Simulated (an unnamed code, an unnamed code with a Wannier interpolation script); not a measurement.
## CsHgF3 (Pm-3m): what limits a Wannier interpolation of GW

How do the Wannier model and the GW settings move the interpolated bands of CsHgF3 (Pm-3m)?

Main program and level: unnamed code; maximally localised Wannier functions, LDA, plane waves, PAW.

Report form: the programs' logs are mostly left out.

### Step 1. Set-up

The structure is cubic, space group Pm-3m (No. 221). The conventional cell has a = 4.570 Å, b = 4.570 Å, c = 4.570 Å, α = 90.00°, β = 90.00°, γ = 90.00°. Nearest to Cs lie 12 F at 3.23 Å. Nearest to Hg lie 6 F at 2.29 Å. Nearest to F lie 2 Hg at 2.29 Å and 4 Cs at 3.23 Å. Farther neighbours and most contacts between anions are not listed.

Structure file:

```cif
data_structure
_symmetry_space_group_name_H-M 'P 1'
_symmetry_Int_Tables_number 1
_cell_length_a 4.5700
_cell_length_b 4.5700
_cell_length_c 4.5700
_cell_angle_alpha 90.000
_cell_angle_beta 90.000
_cell_angle_gamma 90.000
_cell_volume 95.44
loop_
_atom_site_label
_atom_site_type_symbol
_atom_site_fract_x
_atom_site_fract_y
_atom_site_fract_z
_atom_site_occupancy
Cs1 Cs 0.00000 0.00000 0.00000 1
Hg2 Hg 0.50000 0.50000 0.50000 1
F3 F 0.00000 0.50000 0.50000 1
F4 F 0.50000 0.00000 0.50000 1
F5 F 0.50000 0.50000 0.00000 1
```

The cell and positions come from the Crystallography Open Database and are kept as given unless a step says otherwise. Spin-orbit coupling is left out unless a step names it. The default PAW set here is soft_2. Its files were made with PBE.

### Step 2. Wannier model on 8×8×8

Localised functions give a small Hamiltonian that interpolates between mesh points at no cost.

Contents of input.yaml:

```yaml
crystal:
  lattice:
    - [4.57, 0.0, 0.0]
    - [0.0, 4.57, 0.0]
    - [0.0, 0.0, 4.57]
  atoms:
    - { symbol: Cs, position: [0.0, 0.0, 0.0] }
    - { symbol: Hg, position: [0.5, 0.5, 0.5] }
    - { symbol: F, position: [0.0, 0.5, 0.5] }
    - { symbol: F, position: [0.5, 0.0, 0.5] }
    - { symbol: F, position: [0.5, 0.5, 0.0] }
kpoints:
  mp_grid: { grid: [4, 4, 4] }
hamiltonian:
  xc: lda
scf:
  occupations: { method: fixed }
  n_extra_bands: 50
output:
  wannier:
    kmesh: [8, 8, 8]
    projections:
      - { species: Cs, l: p, shell: 5 }
      - { species: F, l: p, shell: 2 }
      - { species: Hg, l: s, shell: 6 }
      - { species: Hg, l: d, shell: 5 }
    minimise: true
    write_hr: true
    seedname: w
    conv_tol: 1.0e-07
    max_iter: 4000
    disentanglement:
      window: [-1.43, 13.66]
      frozen_window: [-1.43, 6.25]
      conv_tol: 1.0e-08
```

The run is started by

```
> dft run input.yaml --threads 4 --pin off --max-ram 18432MiB --backend cpu --events-out ev --progress --plain --runs-dir out
```

Run time: 15 s. Hardware: 4 threads of Arm Neoverse V1, shared host; peak memory 1.6 GiB.

Numbers from this step:

```
gauge-invariant spread     : 15.90 Å²
diagonal spread            : 7.23e-27 Å²
off-diagonal spread        : 0.2599 Å²
total spread               : 16.16 Å²
least projectability       : 0.7333
localisation steps         : 19
disentanglement steps      : 45
r.m.s. interpolation error : 1.75e-4 eV
r.m.s. error near the gap  : 4.12e-4 eV
```

Near the gap the model misses directly solved bands by 0.4 meV r.m.s. and by 3 meV at most in the window tested. This tests the starting bands, not the corrections carried with them.

### Step 3. Wannier model on 4×4×4

Changes to input.yaml since step 2:

```diff
@@ -20,3 +20,3 @@
   wannier:
-    kmesh: [8, 8, 8]
+    kmesh: [4, 4, 4]
     projections:
```

The job ended after 4.7 s (4 threads; peak memory 0.46 GiB; 16 s of CPU time).

Numbers from this step:

```
gauge-invariant spread     : 15.35 Å²
diagonal spread            : 9.04e-29 Å²
off-diagonal spread        : 0.3061 Å²
total spread               : 15.65 Å²
least projectability       : 0.7333
localisation steps         : 19
disentanglement steps      : 22
r.m.s. interpolation error : 0.002513 eV
r.m.s. error near the gap  : 0.004115 eV
```

Near the gap the model misses directly solved bands by 4.1 meV r.m.s. and by 21 meV at most in the window tested. This tests the starting bands, not the corrections carried with them.

Frozen up to 0.94 eV; above it the model need not follow the bands. The electronic bands at the labelled points (eV, zero at the valence-band top; v1 is the highest filled band, c1 the lowest empty one):

```csv
point,v4,v3,v2,v1,c1
Γ,-2.43,-2.16,-2.16,-2.16,0.44
halfway,-2.41,-2.29,-2.08,-2.08,1.68
X,-2.47,-2.04,-1.91,-1.91,3.11
halfway,-2.26,-1.99,-1.98,-0.79,3.49
M,-2.07,-2.06,-2.06,0.00,4.10
halfway,-2.24,-2.23,-2.13,-1.28,2.43
Γ,-2.43,-2.16,-2.16,-2.16,0.44
halfway,-2.05,-2.05,-1.30,-1.30,2.97
R,-1.70,-1.70,0.00,0.00,5.39
halfway,-2.05,-1.85,-1.34,-0.62,3.82
X,-2.47,-2.04,-1.91,-1.91,3.11
jump to R,-1.70,-1.70,0.00,0.00,5.39
halfway,-1.86,-1.86,-1.07,0.00,4.53
M,-2.07,-2.06,-2.06,0.00,4.10
```

The same for Kohn-Sham, solved directly:

| point | v4 | v3 | v2 | v1 | c1 |
| --- | --- | --- | --- | --- | --- |
| Γ | -2.43 | -2.16 | -2.16 | -2.16 | 0.44 |
| X | -2.47 | -2.04 | -1.91 | -1.91 | 3.11 |
| M | -2.07 | -2.06 | -2.06 | 0.00 | 4.10 |
| Γ | -2.43 | -2.16 | -2.16 | -2.16 | 0.44 |
| R | -1.70 | -1.70 | 0.00 | 0.00 | 5.39 |
| X | -2.47 | -2.04 | -1.91 | -1.91 | 3.11 |
| R | -1.70 | -1.70 | 0.00 | 0.00 | 5.39 |
| M | -2.07 | -2.06 | -2.06 | 0.00 | 4.10 |

### Step 4. A faulty Wannier input

Changes to input.yaml since step 3:

```diff
@@ -31,5 +31,2 @@
     max_iter: 4000
-    disentanglement:
-      window: [-1.43, 13.66]
-      frozen_window: [-1.43, 6.25]
-      conv_tol: 1.0e-08
+    disentanglement: { window: [-1.43, 13.66] }
```

Wall time 5 s (4 threads); peak memory 0.47 GiB; 17 s of CPU time.

This step gave:

* gauge-invariant spread: 15.01 Å²
* diagonal spread: 5.62e-29 Å²
* off-diagonal spread: 0.2153 Å²
* total spread: 15.22 Å²
* least projectability: 0.7064
* localisation steps: 19
* disentanglement steps: 53
* r.m.s. interpolation error: 0.02550 eV
* r.m.s. error near the gap: 0.03535 eV

No frozen window. Electronic bands along the path, in eV, zero at the valence-band top; v1 is the highest filled band, c1 the lowest empty one:

```
    point     v4     v3     v2     v1    c1
        Γ  -2.43  -2.16  -2.16  -2.16  0.61
  halfway  -2.41  -2.28  -2.08  -2.08  1.79
        X  -2.47  -2.04  -1.91  -1.91  3.11
  halfway  -2.26  -1.99  -1.97  -0.78  3.49
        M  -2.06  -2.06  -2.04   0.00  4.10
  halfway  -2.23  -2.19  -2.13  -1.27  2.49
        Γ  -2.43  -2.16  -2.16  -2.16  0.61
  halfway  -2.04  -2.04  -1.28  -1.28  3.01
        R  -1.70  -1.70   0.00   0.00  5.39
  halfway  -2.05  -1.85  -1.30  -0.62  3.82
        X  -2.47  -2.04  -1.91  -1.91  3.11
jump to R  -1.70  -1.70   0.00   0.00  5.39
  halfway  -1.86  -1.86  -1.03   0.00  4.54
        M  -2.06  -2.06  -2.04   0.00  4.10
```

The same for Kohn-Sham, solved directly:

(Unchanged from step 3.)

The fault put into this input: nothing frozen.

### Step 5. G0W0: 4×4×4 mesh, 359 empty bands, screening to 140 eV

Now the one-shot GW correction: screening in the RPA, then the self-energy of the levels asked for.

This step: G0W0 on LDA, plane waves, PAW.

input.yaml, the sections that differ from step 4:

```yaml
scf:
  occupations: { method: fixed }
gw:
  n_empty_bands: 359
  ecut_chi: 140.0
  qp_bands: [v17, c1]
  screening: { model: contour_deformation }
# crystal, kpoints, hamiltonian: as in step 4
# output: removed
```

The job ended after 4.2 min (4 threads; peak memory 1.2 GiB).

The G0W0 gap on the mesh is 2.356 eV.

### Step 6. G0W0: 2×2×2 mesh, 359 empty bands, screening to 140 eV

Changes to input.yaml since step 5:

```diff
@@ -12,3 +12,3 @@
 kpoints:
-  mp_grid: { grid: [4, 4, 4] }
+  mp_grid: { grid: [2, 2, 2] }
 hamiltonian:
```

Wall time 27 s (4 threads); peak memory 1.2 GiB.

The G0W0 gap on the mesh is 2.262 eV.

### Step 7. G0W0: 4×4×4 mesh, 166 empty bands, screening to 84 eV, plasmon pole

input.yaml, the sections that differ from step 6:

```yaml
kpoints:
  mp_grid: { grid: [4, 4, 4] }
gw:
  n_empty_bands: 166
  ecut_chi: 84
  qp_bands: [v17, c1]
  screening: { model: godby_needs }
# crystal, hamiltonian, scf: as in step 6
```

Wall time 66 s (4 threads); peak memory 0.62 GiB.

The G0W0 gap on the mesh is 2.352 eV.

### Step 8. Interpolated results

Times are wall times on 4 threads of Arm Neoverse V1, shared host, good to a factor of about two.

| GW mesh | empty bands | cutoff (eV) | frequency | gap on mesh (eV) | gap over zone (eV) | direct gap (eV) | valence width (eV) | GW time |
| --- | --- | --- | --- | --- | --- | --- | --- | --- |
| 4×4×4 | 359 | 140 | contour deformation | 2.356 | 2.356 | 4.749 | 7.466 | 4.2 min |
| 2×2×2 | 359 | 140 | contour deformation | 2.262 | 2.255 | 4.721 | 7.264 | 27 s |
| 4×4×4 | 166 | 84 | plasmon pole | 2.352 | 2.352 | 4.953 | 7.694 | 66 s |

### Step 9. Results

```
4×4×4 mesh, 359 empty bands, screening to 140 eV              : 2.36 eV
2×2×2 mesh, 359 empty bands, screening to 140 eV              : 2.25 eV
4×4×4 mesh, 166 empty bands, screening to 84 eV, plasmon pole : 2.35 eV
```

**Reading.** The largest change, −0.10 eV in the gap over the zone, comes with 2×2×2 mesh, 359 empty bands, screening to 140 eV. The first run is a reference, not a converged one, and where a row moves several settings no single cause can be named. Rows on another GW mesh add that mesh's corrections to the bands of the one model. Coarser Wannier mesh (4×4×4): the miss near the gap goes from under 1 (the model on 8×8×8) to 4 meV and the total spread from 16.2 to 15.7 Å². Nothing frozen (4×4×4): the miss near the gap goes from 4 (the model on 4×4×4) to 35 meV and the total spread from 15.7 to 15.2 Å². With 2×2×2 mesh, 359 empty bands, screening to 140 eV the gap over the zone moves by −0.10 eV and that on the mesh by −0.09 eV. With 4×4×4 mesh, 166 empty bands, screening to 84 eV, plasmon pole the gap over the zone moves by −0.004 eV and that on the mesh by −0.004 eV. Gaps over the zone and on the mesh differ where an edge lies off the mesh, or where a GW run starts from another density: the starting gap over the zone is 0.442 eV, on the GW meshes it is 0.442 eV and 0.449 eV. The 4×4×4 mesh is coarse for this cell (its supercell is 18 Å along the shortest edge). The RPA ε∞ on it, from the LDA start, is 3.33; such meshes misread the long-range screening, most where the gap is narrow. This is the ideal cubic cell; many perovskites, halides above all, are cubic only on average, and local tilts or off-centring can widen the gap. A d shell, filled or nearly so, lies near the gap. One-shot GW converges very slowly in bands there, not always from below, and on a semilocal start the gap tends to come out low; starts rich in exact exchange can overshoot instead. The many-body steps are scalar-relativistic: spin-orbit coupling is not in them.

[Paths, hosts, dates, memory and timing lines, banners, echoed tables and standing remarks are left out of the program output.]

[Logs are printed without paths, hosts, clocks, repeated set-up lines and the standing remarks that a program may print on its own settings, such as how far it seeks lower states.]

[Runs of the session that timed out or met a known fault of the program may be left out.]

[Hosts, paths, dates, database ids (printed as entryN), source tags and the programs' standing remarks are cut or masked in the printed files.]
